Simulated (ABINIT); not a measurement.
# Beyond one shot: SrTaNO2 (Pmm2), part 2 of 3

How far does self-consistency move the gap of SrTaNO2 (Pmm2)?

ABINIT 10.8.3; LDA and many-body steps on it, plane waves. Known limits of the many-body steps: not at the basis limit; no spin-orbit coupling; coarse k mesh.

So far. Step 5 (evGW0, cycle 1): Against G0W0 in ABINIT (2×2×2 mesh, 64 bands, screening to 106.1 eV, Godby-Needs plasmon pole), the gap moves by +0.171 eV. This first cycle still uses the starting levels; it takes the full correction, at all points of the mesh, and its linearised value is 1.629 eV. Step 6 (evGW0, cycle 2): Against the cycle before, the gap moves by −0.045 eV.

**7. evGW0, cycle 3**

Level of this step: evGW0 on LDA, plane waves, norm-conserving pseudopotentials (ABINIT).

Input file run.abi:

```
acell 3*1.0 Angstrom
rprim 
  4.055456000000 0.000000000000 0.000000000000
  0.000000000000 4.097852000000 0.000000000000
  0.000000000000 0.000000000000 4.075672000000
ntypat 4
znucl 38 73 7 8
natom 5
typat 1 2 3 4 4
xred 
  0.000000000000 0.000000000000 0.004458000000
  0.500000000000 0.500000000000 0.511321000000
  0.500000000000 0.000000000000 0.481143000000
  0.000000000000 0.500000000000 0.504843000000
  0.500000000000 0.500000000000 0.998236000000
pp_dirpath "pseudos"
pseudos "Sr.upf, Ta.upf, N.upf, O.upf"
ecut 36
ngkpt 2 2 2
nshiftk 1
shiftk 0 0 0
kptopt 1
chksymbreak 0
istwfk *1
occopt 1
irdwfk 1
optdriver 4
nband 64
gwcalctyp 10
ecutsigx 36
symsigma 1
nkptgw 8
kptgw 
  0.0000000000 0.0000000000 0.0000000000
  0.5000000000 0.0000000000 0.0000000000
  0.0000000000 0.5000000000 0.0000000000
  0.5000000000 0.5000000000 0.0000000000
  0.0000000000 0.0000000000 0.5000000000
  0.5000000000 0.0000000000 0.5000000000
  0.0000000000 0.5000000000 0.5000000000
  0.5000000000 0.5000000000 0.5000000000
bdgw 
  12 24
  12 24
  12 24
  12 24
  12 24
  12 24
  12 24
  12 24
ecuteps 3.9
irdscr 1
ppmodel 1
irdqps 1
indata_prefix "in"
outdata_prefix "out"
tmpdata_prefix "tmp"
```

Command:

```console
$ OMP_NUM_THREADS=1 mpirun -n 8 abinit run.abi > log
```

The log of the run:

```text
.Version 10.8.3 of ABINIT. v10.8.2 released Aug 2026.

 Symmetries : space group Pm m 2 (# 25); Bravais oP (primitive ortho.)
[... echo of the input left out ...]
== DATASET  1 ==================================================================
-   mpi_nproc: 8, omp_nthreads: 1 (-1 if OMP is not activated)

--- !DatasetInfo
iteration_state: {dtset: 1, }
dimensions: {natom: 5, nkpt: 8, mband: 64, nsppol: 1, nspinor: 1, nspden: 1, mpw: 4732, }
cutoff_energies: {ecut:  36.0, pawecutdg:  -1.0, }
[...]
.  kptgw no:  3; Maximum DeltaE = (  -0.004   0.001) for band index: 13
[...]
.  kptgw no:  7; Maximum DeltaE = (  -0.004   0.003) for band index:  2
.  kptgw no:  8; Maximum DeltaE = (   0.000  -0.012) for band index:  2

== END DATASET(S) ==============================================================
================================================================================

 -outvars: echo values of variables after computation  --------
           etotal      0.0000000000E+00
            nband          64
             nkpt           8
          spgroup          25
 [... the other variables as echoed above ...]

 Calculation completed.
```

It took 19 s on 8 MPI ranks of Arm Neoverse V1, shared host; peak memory 2.2 GiB; 2.5 min of CPU time.

This step gave:

```
quasiparticle gap on the mesh                         : 1.754 eV
gap of the density functional on the mesh             : 0.7105 eV
k of the valence top                                  : 0, 0, 0.5
k of the conduction bottom                            : 0, 0, 0
least direct quasiparticle gap on the computed points : 1.873 eV
```

Against the cycle before, the gap moves by −0.001 eV.

**8. Screening, 2×2×2 mesh, 64 bands, screening to 106.1 eV**

This step: RPA screening on LDA, plane waves, norm-conserving pseudopotentials.

Input file run.abi:

```
acell 3*1.0 Angstrom
rprim 
  4.055456000000 0.000000000000 0.000000000000
  0.000000000000 4.097852000000 0.000000000000
  0.000000000000 0.000000000000 4.075672000000
ntypat 4
znucl 38 73 7 8
natom 5
typat 1 2 3 4 4
xred 
  0.000000000000 0.000000000000 0.004458000000
  0.500000000000 0.500000000000 0.511321000000
  0.500000000000 0.000000000000 0.481143000000
  0.000000000000 0.500000000000 0.504843000000
  0.500000000000 0.500000000000 0.998236000000
pp_dirpath "pseudos"
pseudos "Sr.upf, Ta.upf, N.upf, O.upf"
ecut 36
ngkpt 2 2 2
nshiftk 1
shiftk 0 0 0
kptopt 1
chksymbreak 0
istwfk *1
occopt 1
irdwfk 1
optdriver 3
nband 64
ecuteps 3.9
inclvkb 2
awtr 1
symchi 1
gwcalctyp 10
mbpt_sciss 1.189 eV
nqptdm 1
qptdm 
  0 0 0
indata_prefix "in"
outdata_prefix "out"
tmpdata_prefix "tmp"
```

The log of the run:

```text
.Version 10.8.3 of ABINIT. v10.8.2 released Aug 2026.

 Symmetries : space group Pm m 2 (# 25); Bravais oP (primitive ortho.)
[... echo of the input left out ...]
== DATASET  1 ==================================================================
-   mpi_nproc: 8, omp_nthreads: 1 (-1 if OMP is not activated)

--- !DatasetInfo
iteration_state: {dtset: 1, }
dimensions: {natom: 5, nkpt: 8, mband: 64, nsppol: 1, nspinor: 1, nspden: 1, mpw: 4732, }
cutoff_energies: {ecut:  36.0, pawecutdg:  -1.0, }
electrons: {nelect:   4.00000000E+01, charge:   0.00000000E+00, occopt:   1.00000000E+00, tsmear:   1.00000000E-02, }

 SCREENING: Calculation of the susceptibility and dielectric matrices

 Based on a program developped by R.W. Godby, V. Olevano, G. Onida, and L. Reining.
 Incorporated in ABINIT by V. Olevano, G.-M. Rignanese, and M. Torrent.
.Using double precision arithmetic ; gwpc =  8

[... cell and pseudopotentials left out ...]
--------------------------------------------------------------------------------

 ==== K-mesh for the wavefunctions ====
 Number of points in the irreducible wedge :     8
[... list of points left out ...]
 Together with  4 symmetry operations and time-reversal symmetry
 yields     8 points in the full Brillouin Zone.

 ==== Q-mesh for the screening function ====
 Number of points in the irreducible wedge :     8
[... list of points left out ...]
 Together with  4 symmetry operations and time-reversal symmetry
 yields     8 points in the full Brillouin Zone.

 setmesh: FFT mesh size selected  =    27x   27x   27
          total number of points  =        19683

 vcoul_init : cutoff-mode = AUXILIARY_FUNCTION
 q-points for optical limit:   1
     1)      0.000010    0.000020    0.000030

 Dielectric matrix will be calculated only for some
 selected q points provided by the user through the input variables
 nqptdm and qptdm

- screening: taking advantage of time-reversal symmetry
- Maximum band index for partially occupied states nbvw = 20
- Remaining bands to be divided among processors   nbcw = 44
- Number of bands treated by each node ~5

 rdqps: reading QP wavefunctions of the previous step
        looking for file in_QPS
 file not found, 1st iteration initialized with KS eigenelements

 screening : performing a first self-consistency
 update of the energies in W by a scissor operator
 applying a scissor operator of [eV] :   1.189

 Number of electrons calculated from density =   40.0000; Expected =   40.0000
 average of density, n =  0.087512
 r_s =    1.3973
 omega_plasma =   28.5358 [eV]

 calculating chi0 at frequencies [eV] :
  1    0.000000E+00    0.000000E+00
  2    0.000000E+00    2.853578E+01

--------------------------------------------------------------------------------
  q-point number  1        q = ( 0.000000, 0.000000, 0.000000) [r.l.u.]
--------------------------------------------------------------------------------
[... chi0 elements left out ...]
 For q-point:  0.000010 0.000020 0.000030
  dielectric constant =  15.3108
  dielectric constant without local fields =  16.5826

  Average fulfillment of the sum rule on Im[epsilon] for q-point    1 :     49.64  [%]
[... wings left out ...]
== END DATASET(S) ==============================================================
================================================================================

 -outvars: echo values of variables after computation  --------
           etotal      0.0000000000E+00
            nband          64
             nkpt           8
          spgroup          25
 [... the other variables as echoed above ...]

 Calculation completed.
```

Wall time 7.6 s (8 MPI ranks); peak memory 1.3 GiB; 60 s of CPU time.

Numbers from this step:

```
ε∞ with local fields, on this mesh, along the program's q direction : 15.31
the same without local fields                                       : 16.58
plasma frequency                                                    : 28.54 eV
plane waves in the screening matrix                                 : 171
```

This screening uses the functional's bands under a rigid shift, the mean opening of the cycle before.

**9. Screening, 2×2×2 mesh, 64 bands, screening to 106.1 eV**

This step: RPA screening on LDA from quasiparticle energies, plane waves, norm-conserving pseudopotentials.

Changes to run.abi since step 8:

```diff
@@ -32,7 +32,13 @@
 symchi 1
+irdqps 1
 gwcalctyp 10
-mbpt_sciss 1.189 eV
-nqptdm 1
+nqptdm 7
 qptdm 
-  0 0 0
+  0.5000000000 0.0000000000 0.0000000000
+  0.0000000000 0.5000000000 0.0000000000
+  0.5000000000 0.5000000000 0.0000000000
+  0.0000000000 0.0000000000 0.5000000000
+  0.5000000000 0.0000000000 0.5000000000
+  0.0000000000 0.5000000000 0.5000000000
+  0.5000000000 0.5000000000 0.5000000000
 indata_prefix "in"
```

Input file mrgscr.stdin:

```
2
merged
q0_SCR
out_SCR
1
```

Command:

```console
$ OMP_NUM_THREADS=1 mpirun -n 8 abinit run.abi > log; mrgscr < mrgscr.stdin
```

The log of the run:

```text
.Version 10.8.3 of ABINIT. v10.8.2 released Aug 2026.

 Symmetries : space group Pm m 2 (# 25); Bravais oP (primitive ortho.)
[... echo of the input left out ...]
== DATASET  1 ==================================================================
-   mpi_nproc: 8, omp_nthreads: 1 (-1 if OMP is not activated)

--- !DatasetInfo
iteration_state: {dtset: 1, }
dimensions: {natom: 5, nkpt: 8, mband: 64, nsppol: 1, nspinor: 1, nspden: 1, mpw: 4732, }
cutoff_energies: {ecut:  36.0, pawecutdg:  -1.0, }
[...]
q-point number  1        q = ( 0.500000, 0.000000, 0.000000) [r.l.u.]
--------------------------------------------------------------------------------
[... chi0 elements left out ...]
  Average fulfillment of the sum rule on Im[epsilon] for q-point    2 :     60.68  [%]

--------------------------------------------------------------------------------
  q-point number  2        q = ( 0.000000, 0.500000, 0.000000) [r.l.u.]
--------------------------------------------------------------------------------
[... chi0 elements left out ...]
  Average fulfillment of the sum rule on Im[epsilon] for q-point    3 :     61.04  [%]

 [... 5 further q-points ...]
```

Run time: 5.9 s. Hardware: 8 MPI ranks; peak memory 0.37 GiB.

Numbers from this step:

- plasma frequency: 28.54 eV
- plane waves in the screening matrix: 171

This screening reads the quasiparticle levels of the cycle before.

**10. evGW, cycle 1**

This step: evGW on LDA, plane waves, norm-conserving pseudopotentials.

Changes to run.abi since step 9:

```diff
@@ -26,12 +26,10 @@
 irdwfk 1
-optdriver 3
+optdriver 4
 nband 64
-ecuteps 3.9
-inclvkb 2
-awtr 1
-symchi 1
-irdqps 1
 gwcalctyp 10
-nqptdm 7
-qptdm 
+ecutsigx 36
+symsigma 1
+nkptgw 8
+kptgw 
+  0.0000000000 0.0000000000 0.0000000000
   0.5000000000 0.0000000000 0.0000000000
@@ -43,2 +41,15 @@
   0.5000000000 0.5000000000 0.5000000000
+bdgw 
+  12 24
+  12 24
+  12 24
+  12 24
+  12 24
+  12 24
+  12 24
+  12 24
+ecuteps 3.9
+irdscr 1
+ppmodel 1
+irdqps 1
 indata_prefix "in"
```

Command:

```console
$ OMP_NUM_THREADS=1 mpirun -n 8 abinit run.abi > log
```

The log of the run:

```text
.Version 10.8.3 of ABINIT. v10.8.2 released Aug 2026.

 Symmetries : space group Pm m 2 (# 25); Bravais oP (primitive ortho.)
[... echo of the input left out ...]
== DATASET  1 ==================================================================
-   mpi_nproc: 8, omp_nthreads: 1 (-1 if OMP is not activated)

--- !DatasetInfo
iteration_state: {dtset: 1, }
dimensions: {natom: 5, nkpt: 8, mband: 64, nsppol: 1, nspinor: 1, nspden: 1, mpw: 4732, }
cutoff_energies: {ecut:  36.0, pawecutdg:  -1.0, }
[...]
.  kptgw no:  3; Maximum DeltaE = (  -0.105   0.000) for band index:  5
[...]
.  kptgw no:  7; Maximum DeltaE = (  -0.125   0.000) for band index:  2
.  kptgw no:  8; Maximum DeltaE = (  -0.120   0.001) for band index:  2

== END DATASET(S) ==============================================================
================================================================================

 -outvars: echo values of variables after computation  --------
           etotal      0.0000000000E+00
            nband          64
             nkpt           8
          spgroup          25
 [... the other variables as echoed above ...]

 Calculation completed.
```

It took 19 s on 8 MPI ranks; peak memory 2.2 GiB.

This step gave:

```
quasiparticle gap on the mesh                         : 1.991 eV
gap of the density functional on the mesh             : 0.7105 eV
k of the valence top                                  : 0, 0, 0.5
k of the conduction bottom                            : 0, 0, 0
least direct quasiparticle gap on the computed points : 2.088 eV
```

Against G0W0 in ABINIT (2×2×2 mesh, 64 bands, screening to 106.1 eV, Godby-Needs plasmon pole), the gap moves by +0.362 eV.

**11. Screening, 2×2×2 mesh, 64 bands, screening to 106.1 eV**

This step: RPA screening on LDA, plane waves, norm-conserving pseudopotentials.

Input file run.abi:

```
acell 3*1.0 Angstrom
rprim 
  4.055456000000 0.000000000000 0.000000000000
  0.000000000000 4.097852000000 0.000000000000
  0.000000000000 0.000000000000 4.075672000000
ntypat 4
znucl 38 73 7 8
natom 5
typat 1 2 3 4 4
xred 
  0.000000000000 0.000000000000 0.004458000000
  0.500000000000 0.500000000000 0.511321000000
  0.500000000000 0.000000000000 0.481143000000
  0.000000000000 0.500000000000 0.504843000000
  0.500000000000 0.500000000000 0.998236000000
pp_dirpath "pseudos"
pseudos "Sr.upf, Ta.upf, N.upf, O.upf"
ecut 36
ngkpt 2 2 2
nshiftk 1
shiftk 0 0 0
kptopt 1
chksymbreak 0
istwfk *1
occopt 1
irdwfk 1
optdriver 3
nband 64
ecuteps 3.9
inclvkb 2
awtr 1
symchi 1
gwcalctyp 10
mbpt_sciss 1.418 eV
nqptdm 1
qptdm 
  0 0 0
indata_prefix "in"
outdata_prefix "out"
tmpdata_prefix "tmp"
```

The log of the run:

```text
.Version 10.8.3 of ABINIT. v10.8.2 released Aug 2026.

 Symmetries : space group Pm m 2 (# 25); Bravais oP (primitive ortho.)
[... echo of the input left out ...]
== DATASET  1 ==================================================================
-   mpi_nproc: 8, omp_nthreads: 1 (-1 if OMP is not activated)

--- !DatasetInfo
iteration_state: {dtset: 1, }
dimensions: {natom: 5, nkpt: 8, mband: 64, nsppol: 1, nspinor: 1, nspden: 1, mpw: 4732, }
cutoff_energies: {ecut:  36.0, pawecutdg:  -1.0, }
[...]
[... chi0 elements left out ...]
 For q-point:  0.000010 0.000020 0.000030
  dielectric constant =  14.4190
  dielectric constant without local fields =  15.5454

  Average fulfillment of the sum rule on Im[epsilon] for q-point    1 :     50.06  [%]
[... wings left out ...]
== END DATASET(S) ==============================================================
================================================================================

 -outvars: echo values of variables after computation  --------
           etotal      0.0000000000E+00
            nband          64
             nkpt           8
          spgroup          25
 [... the other variables as echoed above ...]

 Calculation completed.
```

The job ended after 7.7 s (8 MPI ranks; peak memory 1.3 GiB).

This step gave:

- ε∞ with local fields, on this mesh, along the program's q direction: 14.42
- the same without local fields: 15.55
- plasma frequency: 28.54 eV
- plane waves in the screening matrix: 171

This screening uses the functional's bands under a rigid shift, the mean opening of the cycle before.

**12. Screening, 2×2×2 mesh, 64 bands, screening to 106.1 eV**

This step: RPA screening on LDA from quasiparticle energies, plane waves, norm-conserving pseudopotentials.

Changes to run.abi since step 11:

```diff
@@ -32,7 +32,13 @@
 symchi 1
+irdqps 1
 gwcalctyp 10
-mbpt_sciss 1.418 eV
-nqptdm 1
+nqptdm 7
 qptdm 
-  0 0 0
+  0.5000000000 0.0000000000 0.0000000000
+  0.0000000000 0.5000000000 0.0000000000
+  0.5000000000 0.5000000000 0.0000000000
+  0.0000000000 0.0000000000 0.5000000000
+  0.5000000000 0.0000000000 0.5000000000
+  0.0000000000 0.5000000000 0.5000000000
+  0.5000000000 0.5000000000 0.5000000000
 indata_prefix "in"
```

mrgscr.stdin is that of step 9.

Command:

```console
$ OMP_NUM_THREADS=1 mpirun -n 8 abinit run.abi > log; mrgscr < mrgscr.stdin
```

The log of the run:

```text
.Version 10.8.3 of ABINIT. v10.8.2 released Aug 2026.

 Symmetries : space group Pm m 2 (# 25); Bravais oP (primitive ortho.)
[... echo of the input left out ...]
== DATASET  1 ==================================================================
-   mpi_nproc: 8, omp_nthreads: 1 (-1 if OMP is not activated)

--- !DatasetInfo
iteration_state: {dtset: 1, }
dimensions: {natom: 5, nkpt: 8, mband: 64, nsppol: 1, nspinor: 1, nspden: 1, mpw: 4732, }
cutoff_energies: {ecut:  36.0, pawecutdg:  -1.0, }
[...]
q-point number  1        q = ( 0.500000, 0.000000, 0.000000) [r.l.u.]
--------------------------------------------------------------------------------
[... chi0 elements left out ...]
  Average fulfillment of the sum rule on Im[epsilon] for q-point    2 :     61.05  [%]

--------------------------------------------------------------------------------
  q-point number  2        q = ( 0.000000, 0.500000, 0.000000) [r.l.u.]
--------------------------------------------------------------------------------
[... chi0 elements left out ...]
  Average fulfillment of the sum rule on Im[epsilon] for q-point    3 :     61.43  [%]

 [... 5 further q-points ...]
```

The job ended after 6 s (8 MPI ranks; peak memory 0.37 GiB).

Numbers from this step:

| Property | Result |
| --- | --- |
| plasma frequency | 28.54 eV |
| plane waves in the screening matrix | 171 |

This screening reads the quasiparticle levels of the cycle before.

**13. evGW, cycle 2**

This step: evGW on LDA, plane waves, norm-conserving pseudopotentials.

Changes to run.abi since step 12:

```diff
@@ -26,12 +26,10 @@
 irdwfk 1
-optdriver 3
+optdriver 4
 nband 64
-ecuteps 3.9
-inclvkb 2
-awtr 1
-symchi 1
-irdqps 1
 gwcalctyp 10
-nqptdm 7
-qptdm 
+ecutsigx 36
+symsigma 1
+nkptgw 8
+kptgw 
+  0.0000000000 0.0000000000 0.0000000000
   0.5000000000 0.0000000000 0.0000000000
@@ -43,2 +41,15 @@
   0.5000000000 0.5000000000 0.5000000000
+bdgw 
+  12 24
+  12 24
+  12 24
+  12 24
+  12 24
+  12 24
+  12 24
+  12 24
+ecuteps 3.9
+irdscr 1
+ppmodel 1
+irdqps 1
 indata_prefix "in"
```

Command:

```console
$ OMP_NUM_THREADS=1 mpirun -n 8 abinit run.abi > log
```

The log of the run:

```text
.Version 10.8.3 of ABINIT. v10.8.2 released Aug 2026.

 Symmetries : space group Pm m 2 (# 25); Bravais oP (primitive ortho.)
[... echo of the input left out ...]
== DATASET  1 ==================================================================
-   mpi_nproc: 8, omp_nthreads: 1 (-1 if OMP is not activated)

--- !DatasetInfo
iteration_state: {dtset: 1, }
dimensions: {natom: 5, nkpt: 8, mband: 64, nsppol: 1, nspinor: 1, nspden: 1, mpw: 4732, }
cutoff_energies: {ecut:  36.0, pawecutdg:  -1.0, }
[...]
.  kptgw no:  3; Maximum DeltaE = (  -0.011  -0.000) for band index:  6
[...]
.  kptgw no:  7; Maximum DeltaE = (  -0.012  -0.000) for band index:  6
.  kptgw no:  8; Maximum DeltaE = (  -0.027  -0.000) for band index:  1

== END DATASET(S) ==============================================================
================================================================================

 -outvars: echo values of variables after computation  --------
           etotal      0.0000000000E+00
            nband          64
             nkpt           8
          spgroup          25
 [... the other variables as echoed above ...]

 Calculation completed.
```

The job ended after 19 s (8 MPI ranks; peak memory 2.2 GiB).

Numbers from this step:

```
quasiparticle gap on the mesh                         : 2.019 eV
gap of the density functional on the mesh             : 0.7105 eV
k of the valence top                                  : 0, 0, 0.5
k of the conduction bottom                            : 0, 0, 0
least direct quasiparticle gap on the computed points : 2.115 eV
```

Against the cycle before, the gap moves by +0.028 eV.

[end of part 2 of 3]

[Paths, hosts, dates, memory and timing lines, banners, echoed tables and standing remarks are left out of the program output.]

[Logs are printed without paths, hosts, clocks, repeated set-up lines and the standing remarks that a program may print on its own settings, such as how far it seeks lower states.]

[Runs of the session that timed out or met a known fault of the program may be left out.]

[Hosts, paths, dates, database ids (printed as entryN), source tags and the programs' standing remarks are cut or masked in the printed files.]

[G0W0 gaps are taken among the corrected bands and points alone; a level outside them can change the order at an edge.]

[Where the unnamed code stands beside ABINIT at settings called matched, ABINIT's density can come from a denser mesh and the files from another edition; pairs whose starting gaps differed by over 0.03 eV were left out, so agreement reads better than it is.]
